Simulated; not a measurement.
# Bands by layer and vacuum level of trilayer T-CdI2, part 2 of 3

Wanted: the bands by layer, the work function or ionisation potential, and valence spectra of trilayer T-CdI2.

DFT, PBEsol, plane-wave PAW, default files, scalar-relativistic (the session's first sound run).

So far, gap on the k-mesh (eV): step 3 (relaxation) 2.39.

## Step 4: Layer-resolved bands, DOS and potential

This is the main run. States are solved along the surface zone's path and weighed by where they lie along the normal, since photoemission sees the top layers.

Input file input.yaml:

```yaml
crystal:
  lattice:
    - [4.2440000002, 0.0, 0.0]
    - [-2.1220000001, 3.6754118138, 0.0]
    - [0.0, 0.0, 32.1365256]
  atoms:
    - { symbol: I, position: [0.3333333333, 0.6666666667, 0.7526559194] }
    - { symbol: Cd, position: [0.0, 0.0, 0.7003761509] }
    - { symbol: I, position: [0.6666666667, 0.3333333333, 0.6483611294] }
    - { symbol: I, position: [0.3333333333, 0.6666666667, 0.5519090857] }
    - { symbol: Cd, position: [0.0, 0.0, 0.5] }
    - { symbol: I, position: [0.6666666667, 0.3333333333, 0.4480909143] }
    - { symbol: I, position: [0.3333333333, 0.6666666667, 0.3516388706] }
    - { symbol: Cd, position: [0.0, 0.0, 0.2996238491] }
    - { symbol: I, position: [0.6666666667, 0.3333333333, 0.2473440806] }
kpoints:
  mp_grid: { grid: [6, 6, 1] }
scf:
  occupations: { method: fermi_dirac, width: 0.02 }
  n_extra_bands: 17
hamiltonian:
  xc: pbesol
  pseudopotentials: { kind: paw }
output:
  forces: true
  write_potential: true
  volumetric_format: []
  efg: { contact_densities: true }
  dos:
    projected: true
    de: 0.05
    e_range: [-30, 12]
    method: { smearing: { sigma: 0.12, scheme: gaussian } }
  eigenstates:
    kpoints:
      - [0.33333333, 0.33333333, 0.0]
      - [0.31666667, 0.31666667, 0.0]
      - [0.3, 0.3, 0.0]
      - [0.28333333, 0.28333333, 0.0]
      - [0.26666667, 0.26666667, 0.0]
      - [0.25, 0.25, 0.0]
      # [... 40 more points ...]
      - [0.36666667, 0.26666667, 0.0]
      - [0.35, 0.3, 0.0]
    e_range: [-8.0, 6.0]
    unfold:
      supercell_matrix: [[1, 0, 0], [0, 1, 0], [0, 0, 1]]
      layers:
        axis: 3
        edges: [0.122875, 0.325632, 0.421712, 0.578288, 0.674368, 0.877125]
```

Started as:

```bash
$ dft run input.yaml --threads 4 --pin off --max-ram 12288MiB --backend cpu --events-out ev --progress --plain --runs-dir out
```

Numbers of over 12 decimals in the logs are rounded to 6 here.

Output:

```text
[...]
Cd, I: output.efg is read without spin–orbit coupling, which moves field gradients at and beside such atoms by some per cent and up to a factor of two; PAW files take it under magnetization.noncollinear and magnetization.spin_orbit
[...]
Crystal: 9 atoms, lattice volume = 501.280 Å³
Basis set: ecut = 420 eV, 9737 PW (Γ), exchange–correlation on 60×60×432 points (8 copies of the dense FFT grid, shifted against one another)
Bands: 98, of which v1, the nominal top of the filled ones, is band 81 counted from 1 (80 counted from 0)
Symmetry: 12 space group operations
[...]
k-points: 7 of 36
[...]
SCF iter   1: F=—  HF=-69150.890349 eV  |F-HF|=—  |Δ(HF+E_count)|=         —  Δρ=2.51e-3  dr2=2.92e-2  ethr=1.77e-3  ⟨swp⟩=12.0  Hψ=3425  notcnv=0  defer=8
[...]
SCF iter   8: F=-69150.883529 eV  HF=-69150.883529 eV  |F-HF|=4.60e-9  |Δ(HF+E_count)|=   3.26e-7  Δρ=1.52e-6  dr2=1.79e-8  ethr=6.17e-11  ⟨swp⟩=20.0  Hψ=5812  notcnv=0
SCF 1 converged in 8 iterations: F = -69150.883529 eV  dr2 = 1.79e-8
[...]
SCF converged after 8 iterations
Free energy (F): -69150.883529 eV
[...]
Internal energy: -69150.883529 eV  (E = F + TS)
E sigma→0 (E₀):  -69150.883529 eV
Fermi energy:    2.893979 eV
[...]
--- Forces (eV/Å), atoms counted from 1 ---
  atom   1  I      0.00000000     0.00000000     0.07177073
  atom   2  Cd     0.00000000    -0.00000000     0.04672156
  atom   3  I      0.00000000    -0.00000000     0.03298568
  atom   4  I      0.00000000     0.00000000    -0.00380885
  atom   5  Cd     0.00000000     0.00000000     0.00000000
  atom   6  I     -0.00000000    -0.00000000     0.00380885
  atom   7  I     -0.00000000     0.00000000    -0.03298568
  atom   8  Cd    -0.00000000     0.00000000    -0.04672156
  atom   9  I     -0.00000000    -0.00000000    -0.07177073
  max |Σ_I F_I| component: 1.91e-17 eV/Å
--- PAW observables at the nuclei: V_zz in 10²¹ V/m², potentials from the cell's mean, atoms counted from 1 ---
  atom   1  I  V_zz =    -8.259562   η = 0.0000   by run symmetry: allowed
            electrostatic potential = -8882.962327 V   contact ρ = 1601687.131201 e/Å³
  atom   2  Cd V_zz =    +0.418552   η = 0.0000   by run symmetry: allowed
            electrostatic potential = -7698.685433 V   contact ρ = 1034363.528260 e/Å³
  atom   3  I  V_zz =    -7.996982   η = 0.0000   by run symmetry: allowed
            electrostatic potential = -8882.909691 V   contact ρ = 1601690.087434 e/Å³
  atom   4  I  V_zz =    -8.182753   η = 0.0000   by run symmetry: allowed
            electrostatic potential = -8882.905803 V   contact ρ = 1601690.157168 e/Å³
  atom   5  Cd V_zz =    +0.559390   η = 0.0000   by run symmetry: allowed
            electrostatic potential = -7698.674954 V   contact ρ = 1034364.412209 e/Å³
  atom   6  I  V_zz =    -8.182753   η = 0.0000   by run symmetry: allowed
            electrostatic potential = -8882.905803 V   contact ρ = 1601690.157168 e/Å³
  atom   7  I  V_zz =    -7.996982   η = 0.0000   by run symmetry: allowed
            electrostatic potential = -8882.909691 V   contact ρ = 1601690.087434 e/Å³
  atom   8  Cd V_zz =    +0.418552   η = 0.0000   by run symmetry: allowed
            electrostatic potential = -7698.685433 V   contact ρ = 1034363.528260 e/Å³
  atom   9  I  V_zz =    -8.259562   η = 0.0000   by run symmetry: allowed
            electrostatic potential = -8882.962327 V   contact ρ = 1601687.131201 e/Å³
--- Band table (eV; the first three rows and the last of 7) ---
  k-point 0: bands = [... 77 lower, 1.5855, 1.5855, 1.6432, 1.6432, 4.2327, 4.6835, 5.1937, 5.9125, ... 13 higher]
  k-point 1: bands = [... 77 lower, 1.4270, 1.5807, 1.6800, 1.6850, 4.9026, 5.0401, 5.2004, 6.6175, ... 13 higher]
  k-point 2: bands = [... 77 lower, 1.2631, 1.4680, 1.5017, 1.6192, 4.2614, 4.5490, 4.7805, 6.6768, ... 13 higher]
  k-point 6: bands = [... 77 lower, 1.0611, 1.0611, 1.4705, 1.4705, 4.3923, 4.7985, 5.2136, 7.3855, ... 13 higher]
```

Elapsed: 31 s, on 4 threads of Intel Xeon Platinum 8259CL at 2.50GHz (Skylake/Cascade Lake), shared host; peak memory 2.2 GiB; 2 min of CPU time.

Numbers from this step:

```yaml
free_energy: -69150.8835 eV
zero_of_energy: valence-band maximum
share_of_occupied_states_in_no_projected_shell: 0.0098 of the occupied states in the window
ionisation_potential_upper_face: 6.215 eV
upper_vacuum_level_less_the_lowest_empty_level_kohn_sham_affinity: 3.887 eV
ionisation_potential_lower_face: 6.215 eV
gap_on_the_path: 2.328 eV
```

A(k,E), total over k along the path and E. Zero: valence-band maximum.

Values in eV⁻¹, 12 rows by 16 columns, each cell a mean:
```
3.0 3.9 5.3 5.6 4.8 4.7 5.2 4.9 5.0 5.5 4.8 4.5 4.4 4.8 4.8 3.2
1.5 1.6 1.9 2.8 3.9 3.2 2.0 2.5 3.5 2.7 2.5 2.6 2.7 2.8 1.8 1.5
0.6 0.5 0.5 0.7 1.0 1.8 2.6 2.4 1.3 0.9 0.6 0.7 0.8 0.5 0.4 0.5
1.9 2.1 2.1 2.0 1.9 2.0 2.0 2.0 2.0 2.0 2.1 1.7 1.5 1.9 2.1 1.9
0.4 0.3 0.3 0.3 0.3 0.4 0.6 0.5 0.3 0.3 0.6 1.0 1.2 0.7 0.4 0.4
0.4 0.4 0.5 0.6 0.8 1.0 1.2 1.1 0.9 0.8 0.7 0.6 0.6 0.5 0.4 0.4
3.3 3.4 3.7 4.9 6.0 8.1 9.3 8.9 6.9 5.0 4.6 4.5 4.4 4.3 3.6 3.3
3.0 3.8 4.6 4.8 5.2 3.3 1.9 2.4 4.4 5.3 4.7 4.3 4.4 4.2 3.7 3.1
5.6 4.7 3.8 2.7 1.2 0.9 0.9 0.9 1.0 1.9 2.8 2.7 2.4 2.9 4.4 5.6
2.6 2.6 2.5 2.3 2.1 1.8 1.7 1.8 2.0 2.2 2.5 2.8 3.0 3.0 2.7 2.6
0.5 0.4 0.3 0.2 0.2 0.2 0.2 0.2 0.2 0.2 0.3 0.5 0.6 0.6 0.5 0.5
0.1 0.1 0.1 0.1 0.1 0.1 0.1 0.1 0.1 0.1 0.1 0.1 0.1 0.1 0.1 0.1
```
Columns: k along the path (Å⁻¹) from 0 to 2.34; rows upwards: E (eV) from -6.49 to 6.91.

A(k,E), top over k along the path and E. Zero: valence-band maximum.

Values in eV⁻¹, 12 rows by 16 columns, each cell a mean:
```
0.78 0.90 1.14 1.18 1.09 1.14 1.31 1.22 1.19 1.35 1.21 1.13 1.10 1.20 1.13 0.81
0.32 0.36 0.46 0.69 0.95 0.80 0.49 0.62 0.84 0.61 0.53 0.53 0.55 0.56 0.39 0.32
0.12 0.11 0.12 0.17 0.23 0.37 0.52 0.48 0.28 0.20 0.14 0.14 0.15 0.10 0.09 0.12
0.45 0.47 0.49 0.46 0.43 0.47 0.48 0.48 0.46 0.47 0.49 0.40 0.33 0.44 0.49 0.45
0.07 0.07 0.06 0.06 0.06 0.08 0.13 0.10 0.07 0.07 0.12 0.22 0.29 0.17 0.08 0.07
0.08 0.08 0.10 0.12 0.14 0.19 0.24 0.22 0.17 0.14 0.13 0.12 0.11 0.10 0.09 0.08
0.69 0.70 0.75 0.98 1.19 1.61 1.79 1.74 1.38 1.00 0.91 0.91 0.91 0.88 0.76 0.69
0.64 0.82 0.98 1.03 1.06 0.62 0.38 0.46 0.87 1.11 0.97 0.91 0.91 0.90 0.80 0.64
1.13 0.94 0.75 0.47 0.22 0.20 0.21 0.21 0.21 0.35 0.55 0.55 0.49 0.57 0.87 1.12
0.55 0.54 0.52 0.50 0.45 0.41 0.39 0.40 0.43 0.48 0.52 0.58 0.62 0.61 0.56 0.55
0.09 0.09 0.07 0.05 0.04 0.04 0.04 0.04 0.04 0.05 0.06 0.10 0.12 0.12 0.10 0.09
0.02 0.02 0.02 0.02 0.02 0.02 0.02 0.02 0.02 0.02 0.02 0.02 0.02 0.02 0.02 0.02
```
Columns: k along the path (Å⁻¹) from 0 to 2.34; rows upwards: E (eV) from -6.49 to 6.91.

A(k,E), middle over k along the path and E. Zero: valence-band maximum.

Ten even steps from '0' (0.02 eV⁻¹) to '9' (3.07 eV⁻¹), each cell a mean:
```
234456554311111245543333343432
112223433456665433222222233321
111122244211111222211111122111
000000001331112321122233210000
000000000013331000000000000000
111111222222222221100000000111
111222111111111111222111122211
000000000000110000011222210000
000000000000000000000000000000
000000000000000000000000000000
000000001111111111000000000000
222333345679997655444333332222
222234556677778754333444443322
223344445532123455544443332222
344443343100000123333333444443
654434310000000001222221123556
322221111111111111122222222222
333333222111111112233322222333
111100000000000000000122221111
000000000000000000000000000000
000000000000000000000000000000
000000000000000000000000000000
```
Columns: k along the path (Å⁻¹) from 0 to 2.34; rows upwards: E (eV) from -6.49 to 6.91.

Peaks of A(k,E) at the labelled points: for each region the eleven nearest the zero at most, each over 6 % of that point's highest, and the highest may be left out; weight and spread sum the levels within three half widths or 0.3 eV, so near peaks share levels. Peaks of the spectral function, the first 40 of 78 rows:

```csv
point,weight on,E (eV),A (1/eV),weight near the peak,rms spread of levels (eV)
K,total,-3.93,4.48,3,0.081
K,total,-2.33,7.625,9,0.285
K,total,-1.09,4.215,4,0.237
K,total,-0.61,4.492,6,0.361
K,total,-0.23,4.139,4,0.205
K,total,2.73,2.098,2,0.203
K,total,3.11,2.293,3,0.335
K,total,3.51,2.091,2,0.208
K,total,5.71,3.741,4,0.259
K,total,6.21,3.89,4,0.259
K,top,-3.91,1.023,0.656,0.065
K,top,-2.31,1.684,1.793,0.245
K,top,-1.09,0.893,0.991,0.234
K,top,-0.63,1.157,1.268,0.324
K,top,3.11,0.659,0.682,0.292
K,top,3.49,0.443,0.523,0.199
K,top,5.71,0.8,1.088,0.248
K,top,6.21,1.247,1.088,0.248
K,middle,-4.01,1.387,0.965,0.094
K,middle,-2.85,1.975,2.256,0.26
K,middle,-2.35,2.224,2.689,0.323
K,middle,-1.09,1.286,0.774,0.154
K,middle,-0.21,1.427,0.909,0.123
K,middle,2.71,0.73,0.429,0.07
K,middle,3.53,0.759,0.448,0.07
K,middle,5.71,1.141,0.786,0.182
Γ,total,-3.83,2.201,2,0.177
Γ,total,-3.51,2.397,3,0.314
Γ,total,-3.11,2.161,2,0.207
Γ,total,-1.47,2.405,1,0
Γ,total,-0.17,13.16,13,0.187
Γ,total,2.57,2.153,2,0.225
Γ,total,2.99,2.324,3,0.393
Γ,total,3.51,2.321,2,0.255
Γ,total,4.29,4.963,3,0.041
Γ,total,6.05,10.39,8,0.107
Γ,top,-3.49,0.657,0.688,0.277
Γ,top,-3.11,0.521,0.558,0.205
Γ,top,-1.47,0.47,0.196,0
Γ,top,-0.17,2.766,2.401,0.159
```

The DOS has structure finer than the step of the table below, so its rows give means over 0.5 eV, whole bins alone (the curve runs from -14.1 to 6.98 eV). Peaks (eV: height): total -11.52: 30.3, -7.42: 88.2, -0.72: 15.5, 6.48: 14.5; I 5p -3.92: 6.90, -1.72: 11.2, -0.72: 14.7, -0.22: 14.9; Cd 4d -7.42: 86.1; I 5s -11.52: 28.9; Cd 5s -11.92: 0.588, -3.92: 4.05, 3.08: 3.51.

* holds the states left over by the projection beside any projected weight of its own. The DOS by E, zero at the valence-band maximum; means over each step; values in states/eV/cell:

```csv
E (eV),total,I 5p,Cd 4d,I 5s,Cd 5s,Cd 5p*
-13.0,0,0,0,0,0,0
-12.5,0.321,0.00208,2.3e-4,0.271,0.0478,1.9e-5
-12.0,5.54,0.0628,0.0461,4.95,0.481,0.00581
-11.5,17.9,0.112,0.544,17.0,0.234,0.0329
-11.0,0.233,0.00103,0.00824,0.223,6.2e-4,4.5e-4
-10.5,0,0,0,0,0,0
-10.0,0,0,0,0,0,0
-9.5,0,0,0,0,0,0
-9.0,0,0,0,0,0,0
-8.5,0,0,0,0,0,0
-8.0,0.457,0.0148,0.440,0.00110,1.1e-4,5.2e-4
-7.5,51.2,0.972,49.8,0.386,0.0277,0.0403
-7.0,8.31,0.124,8.00,0.174,0.00661,0.00507
-6.5,0,0,0,0,0,0
-6.0,0,0,0,0,0,0
-5.5,0,0,0,0,0,0
-5.0,0,0,0,0,0,0
-4.5,0.0870,0.0540,0.00209,9.4e-4,0.0296,3.6e-4
-4.0,6.84,4.15,0.103,0.176,2.37,0.0375
-3.5,5.13,3.31,0.0538,0.307,1.41,0.0472
-3.0,4.75,4.37,0.0490,0.0642,0.134,0.131
-2.5,5.99,5.63,0.0733,0.0349,0.0484,0.201
-2.0,8.45,7.99,0.0755,0.0298,0.0755,0.281
-1.5,9.39,8.89,0.0702,0.0385,0.0609,0.324
-1.0,9.76,9.29,0.164,0.0276,0.0405,0.231
-0.5,13.5,12.9,0.309,0.0170,0.0506,0.178
0.0,8.12,7.85,0.202,0.00494,0.0100,0.0512
0.5,0.0201,0.0196,4.2e-4,0,1.3e-5,1.3e-4
1.0,0,0,0,0,0,0
1.5,0,0,0,0,0,0
2.0,0.0483,0.0167,0,5.9e-4,0.0264,0.00448
2.5,2.12,0.737,0.00318,0.0380,1.11,0.226
3.0,6.34,2.39,0.00633,0.0903,3.15,0.697
3.5,3.48,1.31,0.00270,0.114,1.72,0.331
4.0,0.147,0.00765,0,9.9e-4,0.00964,0.129
4.5,0.346,0.00452,0,8.5e-4,0.00238,0.338
5.0,4.70,0.124,6.3e-4,0.0157,0.132,4.43
5.5,4.95,0.148,7.4e-4,0.00851,0.0755,4.72
6.0,10.6,0.264,0.00193,0.0113,0.105,10.2
6.5,12.5,0.283,0.00237,0.00574,0.0680,12.1
```

This run's widths, added to any smearing of the DOS itself: Gaussian 0.3 eV, Lorentzian 0.2 eV plus 0.03 an eV of depth. Table of intensity by binding energy, zero at the valence-band maximum; values in % of the maximum within 13 eV:

```csv
binding energy (eV),21.2 eV,60 eV,1486.7 eV,2984.3 eV,5950 eV
-1.0,2.86,0.141,0.486,0.860,1.71
-0.5,7.64,0.239,1.16,2.15,4.39
0.0,61.4,1.26,8.67,16.6,34.3
0.5,99.2,2.03,13.6,26.1,54.1
1.0,77.8,1.45,10.6,20.4,42.4
1.5,71.2,1.14,9.65,18.8,39.3
2.0,63.9,1.10,8.76,17.0,35.6
2.5,46.7,0.931,6.66,12.8,26.8
3.0,35.7,0.853,5.39,10.3,21.8
3.5,29.6,1.00,5.46,10.6,23.4
4.0,28.5,1.18,5.67,10.9,24.0
4.5,6.23,0.882,1.79,2.84,5.47
5.0,2.73,1.15,1.48,1.86,2.82
5.5,2.26,1.80,2.00,2.24,2.86
6.0,2.79,3.33,3.47,3.65,4.14
6.5,5.55,8.33,8.41,8.57,9.02
7.0,24.9,41.3,41.0,41.1,41.6
7.5,56.5,93.0,93.4,93.4,93.3
8.0,12.9,20.6,21.0,21.1,21.6
8.5,3.65,5.60,5.81,6.03,6.74
9.0,1.77,2.59,2.83,3.14,4.12
9.5,1.08,1.52,1.85,2.31,3.78
10.0,0.743,1.05,1.59,2.36,4.87
10.5,-,0.875,2.02,3.64,8.96
11.0,-,1.21,5.02,10.4,28.3
11.5,-,2.60,14.8,32.1,89.3
12.0,-,1.39,8.58,18.8,52.3
12.5,-,0.559,2.73,5.80,15.9
13.0,-,0.325,1.12,2.24,5.91
13.5,-,0.236,0.647,1.23,3.13
14.0,-,0.187,0.442,0.800,1.97
```

Maxima picked by a test of local sharpness, so broad peaks and shoulders can be missing; peaks within 0.45 eV of a curve's cut are left out. Valence peaks, by row:

```csv
photon energy (eV),binding energy (eV),height (% of the maximum within 13 eV),main shell,its share (%)
21.2,7.391,60.29,Cd 4d,91.4
21.2,3.791,34.03,I 5p,98.55
21.2,1.641,71.58,I 5p,99.38
21.2,0.5911,100,I 5p,99.32
60,7.391,100,Cd 4d,99.9
1487,11.59,15.17,I 5s,90.54
1487,7.391,100,Cd 4d,98.8
1487,3.791,6.568,I 5p,66.04
1487,0.5911,13.69,I 5p,92.05
2984,11.59,33.05,I 5s,94.93
2984,7.391,100,Cd 4d,97.46
2984,3.791,12.76,I 5p,67.8
2984,0.5911,26.24,I 5p,95.41
5950,11.59,92.07,I 5s,97.43
5950,7.391,100,Cd 4d,93.73
5950,3.791,28.45,I 5p,64.24
5950,1.641,39.72,I 5p,96.38
5950,0.5911,54.38,I 5p,97.15
```

From the valence-band maximum. Table of planar mean, electrostatic potential by z:

```csv
z (Å),"planar mean, electrostatic potential (eV)"
0,6.21
1,6.21
2,6.21
3,6.21
4,6.21
5,6.21
6,6.05
7,3.04
8,-0.0609
9,-1.48
10,-2.03
11,-0.841
12,0.909
13,5.06
14,-0.180
15,-1.55
16,-2.63
17,-1.62
18,-0.134
19,4.75
20,1.97
21,-0.383
22,-1.70
23,-1.69
24,-0.405
25,1.82
26,5.97
27,6.20
28,6.21
29,6.21
30,6.21
31,6.21
```

The spectra weight each projected shell by its atomic cross section (Dirac–Hartree–Slater) and angular factor, for linear light with the analyser at 30° from the polarisation. Broadening, on top of any smearing of the DOS itself: a Gaussian of 0.3 eV and a Lorentzian of 0.2 eV plus 0.03 times the binding energy (full widths), Fermi edge at 300 K. Each atom is damped by exp[−depth/(λ cos θ)], θ = 30° from the normal, λ from the universal curve. Curves are cut 10 eV under the photon energy, above any shell that the free atom's threshold puts out of reach, or at the lower edge of the window: 10.5 eV at 21.2 eV, 14.1 eV at 60 eV, 14.1 eV at 1486.7 eV, 14.1 eV at 2984.3 eV and 14.1 eV at 5950 eV. A star in tables and legends marks shells that hold the states left over by the projection (1.0 % of the filled ones), a stand-in for orbitals that the files don't project on. Dipole terms alone, which is rough above 3 keV; no background, satellites or final-state effects.

How the area divides among the shells (%):

```csv
shell,21.2 eV,60 eV,1486.7 eV,2984.3 eV,5950 eV
I 5s,0.0,1.7,11.7,19.2,31.4
I 5p,83.8,2.6,23.7,33.9,41.1
Cd 5s,0.0,0.2,0.9,1.5,2.5
Cd 4d,16.0,95.5,63.6,45.2,24.9
```

Cross sections used, in Mb an electron:

```csv
shell,21.2 eV,60 eV,1486.7 eV,2984.3 eV,5950 eV
I 5s,-,0.063,9.6e-4,2.7e-4,7.1e-5
I 5p,1.9,0.062,7.5e-4,1.9e-4,3.8e-5
Cd 5s,0.0084,0.029,3.6e-4,1.0e-4,2.6e-5
Cd 4d,0.96,2.1,0.0026,3.3e-4,3.2e-5
```

Regions along c: top from 21.7 to 28.2 Å, middle from 13.6 to 18.6 Å.

States with weight above 0.08 nearest the zero at K of the zone, within the window kept, -4.1 to 7.0 eV (levels that the program groups as degenerate share a row):

```csv
E (eV),"weight, total","weight, top","weight, middle"
-2.87,2.00,0.20,0.98
-2.59,2.00,0.56,0.07
-2.42,1.00,0.14,0.49
-2.29,2.00,0.48,0.70
-2.18,1.00,0.28,0.01
-1.99,1.00,0.15,0.42
-1.10,2.00,0.41,0.68
-0.62,2.00,0.58,0.09
-0.21,2.00,0.28,0.82
2.71,1.00,0.16,0.42
```

States with weight above 0.08 nearest the zero at Γ of the zone, within the window kept, -4.1 to 7.0 eV (levels that the program groups as degenerate share a row):

```csv
E (eV),"weight, total","weight, top","weight, middle"
-1.49,1.00,0.20,0.29
-0.82,1.00,0.29,0.06
-0.56,2.00,0.10,1.18
-0.47,2.00,0.34,0.19
-0.38,2.00,0.43,0.60
-0.21,2.00,0.49,0.88
-0.16,1.00,0.16,0.36
-0.10,2.00,0.59,0.09
-0.04,2.00,0.29,0.79
2.55,1.00,0.20,0.35
```

States with weight above 0.08 nearest the zero at M of the zone, within the window kept, -4.1 to 7.0 eV (levels that the program groups as degenerate share a row):

```csv
E (eV),"weight, total","weight, top","weight, middle"
-1.69,1.00,0.30,0.05
-1.56,1.00,0.27,0.02
-1.44,1.00,0.21,0.35
-1.28,1.00,0.21,0.33
-0.71,1.00,0.17,0.32
-0.50,1.00,0.17,0.47
-0.47,1.00,0.29,0.06
-0.43,1.00,0.17,0.37
-0.28,1.00,0.28,0.02
-0.11,1.00,0.13,0.44
```

The largest force component on a free atom is 0.072 eV/Å. The relaxation held a dispersion term that this run leaves out, so the two needn't agree; the term doesn't enter the levels.

(Continued in part 3 of 3.)

[Logs are printed without paths, hosts, clocks, repeated set-up lines and the standing remarks that a program may print on its own settings, such as how far it seeks lower states.]

[Hosts, paths, dates, database ids (printed as entryN), source tags and the programs' standing remarks are cut or masked in the printed files.]

[Maps of the electrostatic potential energy from the program leave out the sawtooth potential of an applied field or a dipole correction, so their vacuum need not be flat; work functions include it.]
